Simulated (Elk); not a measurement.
# Light absorbed by a 130 nm film of zinc-blende CdS at 2.156 eV, with and without interference

The share of light absorbed in a semiconductor film limits the number of carriers that a detector can draw from it. For cubic cadmium sulfide on a transparent substrate, can that share be found by following rays, or must the waves be added with their phases? The first attempt below contains an error in the optical constants; it is found by a check and put right before the absorption is worked out.

The crystal has the zinc-blende structure, so one complex dielectric function serves for all directions. The starting structure of one or more of the runs came from the Crystallography Open Database. Light returned from the far side of the substrate is left out.

| quantity | symbol | value | unit | origin |
| --- | --- | --- | --- | --- |
| origin of the cell | cell | measured (diffraction) | – | structure |
| k-point mesh of the calculation | k | 14×14×14 | – | setting of the run |
| Lorentzian broadening of the spectrum | η | 0.1 | eV | setting of the run |
| least direct gap | E_g^dir | 0.9979 | eV | computed [1] |
| photon energy | E | 2.156 | eV | chosen condition |
| ε₁ at that energy | ε_1 | 7.422 | – | computed [2] |
| ε₂ at that energy | ε_2 | 2.267 | – | computed [2] |
| film thickness | d | 130 | nm | chosen condition |
| refractive index of the substrate | n_s | 1.76 | – | chosen condition |

[1] Computed: Elk 11.2.3, DFT, PBEsol, all-electron APW+lo, Dirac cores, scalar-relativistic bands, ground state.

[2] Computed: Elk 11.2.3, DFT, PBEsol, all-electron APW+lo, Dirac cores, scalar-relativistic bands, independent-particle optical response without local fields.

Constants: hc = 1239.8 eV nm.

## From the dielectric function to the index

A plane wave in the film varies as exp(2πiNz/λ), with

N = n + iκ = √(ε₁ + iε₂).

The wavelength in vacuum is

λ = hc/E = 1239.8 eV nm / 2.156 eV = 575.0 nm,

which is yellow light. The squared modulus of N gives n² + κ² = |ε|, and the real part of N² gives n² − κ² = ε₁. Half their sum is n². Hence

|ε| = √(7.422² + 2.267²) = 7.761

n = √((|ε| + ε₁)/2) = √((7.761 + 7.422)/2) = 2.755.

For the extinction coefficient, the index is the root of ε, so the imaginary part is taken as the root of ε₂:

κ = √2.267 = 1.506.

## The check that fails

The two parts must give back n² − κ² = ε₁. In round numbers the left side is 7.6 − 2.3 = 5.3, whereas ε₁ is about 7.4. Since n came from a sound relation, the suspect is κ.

The fault is that a complex root can't be taken part by part. Squaring n + iκ produces a cross term, and this term alone is imaginary:

ε₂ = 2nκ.

The correct value is therefore

κ = ε₂/(2n) = 2.267/(2 × 2.755) = 0.4114.

Now n² − κ² is about 7.6 − 0.2 = 7.4, as it should be. The wrong κ would have made the absorption coefficient more than three times too large.

## Absorption depth and reflection

Squaring the amplitude gives an intensity that decays as exp(−αz). With 10⁷ nm to the centimetre,

α = 4πκ/λ = 4π × 0.4114/575.0 nm × 10⁷ nm/cm = 8.99×10⁴ cm⁻¹.

The absorption depth 1/α is about 0.11 µm, slightly less than the film thickness. One pass transmits

τ = exp(−αd) = exp(−8.99×10⁴ cm⁻¹ × 130×10⁻⁷ cm) = 0.311.

Continuity of the fields at a face gives Fresnel's reflectivity |(N₁ − N₂)/(N₁ + N₂)|². For the front and back faces,

R₁ = ((2.755 − 1)² + 0.4114²)/((2.755 + 1)² + 0.4114²) = 3.249/14.27 = 0.228

R₂ = ((2.755 − 1.76)² + 0.4114²)/((2.755 + 1.76)² + 0.4114²) = 1.159/20.55 = 0.0564.

## The ray sum

A share 1 − R₁ enters, and the first pass absorbs 1 − τ of it:

A₁ = (1 − 0.228)(1 − 0.311) = 0.532.

The back face returns R₂τ for a second pass, and each full round trip multiplies the intensity by R₁R₂τ². Summing the geometric series gives

A = (1 − R₁)(1 − τ)(1 + R₂τ)/(1 − R₁R₂τ²)

A = 0.5412/0.9988 = 0.542.

## The quarter-wave coating

For a weakly absorbing medium, the front reflection is cancelled by a lossless layer with

n_c = √n = √2.755 = 1.66

d_c = λ/(4n_c) = 575.0 nm/(4 × 1.66) = 86.6 nm.

Here κ is not quite negligible. Adding the waves from the two faces of the coating, with the half-cycle delay of a quarter-wave layer, gives the amplitude (N − n_c²)/(N + n_c²). With n_c² = n this is iκ/(2n + iκ), so a reflectivity of about (κ/2n)², or 0.006, remains. The wave returning from the back of the film is not cancelled by this design either.

## Adding amplitudes

The phase gained in a round trip is set by

2nd/λ = 2 × 2.755 × 130/575.0 = 1.25.

Whole numbers make the two reflected waves tend to cancel, and half-integers make them add. This film lies midway. Airy's formula sums the amplitudes, with p the factor for one round trip:

r = (r₁ + r₂p)/(1 + r₁r₂p), R = |r|²

T = n_s |t₁t₂|² |p| / |1 + r₁r₂p|², t₁ = 1 + r₁, t₂ = 1 + r₂.

amplitudes for the coherent sum: r = (r₁ + r₂p)/(1 + r₁r₂p), with R = ∣r∣², T = n_s∣t₁t₂∣²∣p∣/∣1 + r₁r₂p∣², t₁ = 1 + r₁, t₂ = 1 + r₂ (from n, κ, d and λ above):

| quantity | real part | imaginary part |
| --- | --- | --- |
| r₁ = (1 − N)/(1 + N) | −0.474 | −0.0577 |
| r₂ = (N − n_s)/(N + n_s) | 0.227 | 0.0705 |
| p = exp(4πiNd/λ) | 0.00832 | 0.311 |
| R and T of the film | 0.237 | 0.225 |

What is neither reflected nor transmitted is absorbed:

1 − R − T = 1 − 0.237 − 0.225 = 0.538.

| quantity | by hand | reference | unit | hand value less reference |
| --- | --- | --- | --- | --- |
| absorbed share, all passes | 0.542 | 0.538 (a) | – | +0.0040 (+0.7 %) |
| absorbed share, single pass | 0.532 | 0.538 (a) | – | −0.0060 (−1.1 %) |
| front-face reflectivity, against the reflectance of the whole film | 0.228 | 0.237 (a) | – | −0.0090 (−3.8 %) |

(a) Exact coherent solution for the same film (Airy's formula with the complex index).

The reference is an exact wave solution for the same smooth film and the same computed constants. It tests the ray sum, not the constants. The full wave solution puts the absorbed share only 0.0040 below the ray sum. The single pass errs the other way because it omits the light returned by the back face. The reflectivity row does not compare like with like: R₁ belongs to one face, while the reference includes light from both.

The close agreement owes much to the chosen thickness. The factor p is almost purely imaginary and r₁ and r₂ are mostly real, so the interference term nearly vanishes. At a fringe extremum this term in |r₁ + r₂p|² would reach about 2√(R₁R₂)τ, or 0.07. Changes in transmission and in the denominator offset part of it, leaving a shift of a few hundredths in the absorbed share. A smooth film this thin therefore needs the amplitude sum in general.

## The input that limits the accuracy

The weakest input is ε₂ at the chosen photon energy. The photon lies 1.158 eV above the computed direct gap, but semilocal bands place that gap much too low. Cadmium sulfide is a yellow solid: it absorbs blue light and passes yellow. The chosen photon thus lies below the edge of the real crystal, and a clean real film would absorb almost none of it. The computed share describes the model crystal, not a film to be made.

At fixed n and λ, α is proportional to ε₂. Differentiating the single-pass formula gives

ΔA ≈ (1 − R₁) αd τ (Δε₂/ε₂) ≈ 0.3 Δε₂/ε₂.

An error of 10 % in ε₂ would move A by about 0.03. The real doubt is far larger, because ε₂ nearly vanishes below the edge. There A ≈ (1 − R₁)αd falls in proportion to ε₂, while τ approaches one and the reflection fringes lose their damping.

The index matters for the phase: a 10 % change in n carries this film halfway from its present position to a fringe extremum. The coating is less sensitive, since n_c varies as √n and d_c as 1/√n.

Wall times in the study that this comes from, which may hold more runs than are used here (Elk, PBEsol, LAPW, CdS, 2 atoms), all on 4 threads of Arm Neoverse V1, shared host:

| run | k-mesh | runs | wall time |
| --- | --- | --- | --- |
| SCF | 10×10×10 | 4 | 11 to 18 s each |
| SCF | 14×14×14 | 2 | 24 to 27 s each |
| independent-particle spectrum | 14×14×14 | 1 | 6.9 s |

Each time is that of one step. Some steps read the files of earlier runs, which need not all be listed here.
